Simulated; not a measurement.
# CsH: electronic free energy of the static lattice less the lowest against volume, fitted and tested on a withheld row

The database entry behind the starting cell differs from later determinations by our own check (0.1 to 0.3 % short, probably kX units), so it need not match the best structure at ambient conditions.

System: CsH, 1 Cs and 1 H in the cell, space group Fm-3m. From the study “CsH (Fm-3m): phonons against volume”.

Method: DFT PBEsol, scalar-relativistic, plane waves, PAW. Settings shared by all rows: cutoff 420 eV, 8×8×8 k-mesh, fixed occupations.

Each row is one run; the cell is scaled evenly and the fractional positions agree within 0.0002.

Computed values, one withheld (times on 2 threads of Arm Neoverse V2, shared host):

```
volume (Å³/atom)  electronic free energy of the static lattice less the lowest (meV/atom)    time
          29.634                                                                    0.779  0.63 s
          30.092                                                                    0.063  0.68 s
          31.009                                                                    0.000   0.7 s
          31.467                                                                        ?  0.72 s
          32.078                                                                    1.955   0.7 s
```

Fit the rows given and predict the electronic free energy of the static lattice less the lowest at volume = 31.467 Å³/atom.

**Law.** Energy against volume follows the Birch–Murnaghan form, which is a polynomial in the Eulerian strain: second order (which fixes B′ at 4), a parabola in t = (V/31.009)^(−2/3) − 1. In symbols, E = c0 + c1 t + c2 t², with electronic free energy of the static lattice less the lowest in meV/atom.

**Fit.** Least squares on 4 rows gives c0 = 4.1331e-4, c1 = -39.9435 and c2 = 2127.68.

```
volume (Å³/atom)          t  computed     fit  computed − fit
          29.634   0.030699     0.779  0.7793         -0.0003
          30.092   0.020214     0.063  0.0624          0.0006
          31.009          0     0.000  0.0004         -0.0004
          32.078  -0.022342     1.955  1.9549          0.0001
```

The slope vanishes at t = 0.009387, so the minimum lies at V = 31.009 × (1 + t)^(−3/2) = 30.58 Å³/atom. There B = V d²E/dV² = (4/9)(1 + t)² (d²E/dt²) / V = 10.1 GPa.

**Prediction.** At volume = 31.467 Å³/atom, t = -0.009727, so the law predicts 0.5903 meV/atom. The computed value is 0.584 meV/atom, 0.0063 below the prediction. The row lies between fitted rows, so this is an interpolation.

[Logs are printed without paths, hosts, clocks, repeated set-up lines and the standing remarks that a program may print on its own settings, such as how far it seeks lower states.]

[Hosts, paths, dates, database ids (printed as entryN), source tags and the programs' standing remarks are cut or masked in the printed files.]

[A step with changed settings may run another functional than the one named; its input shows which.]
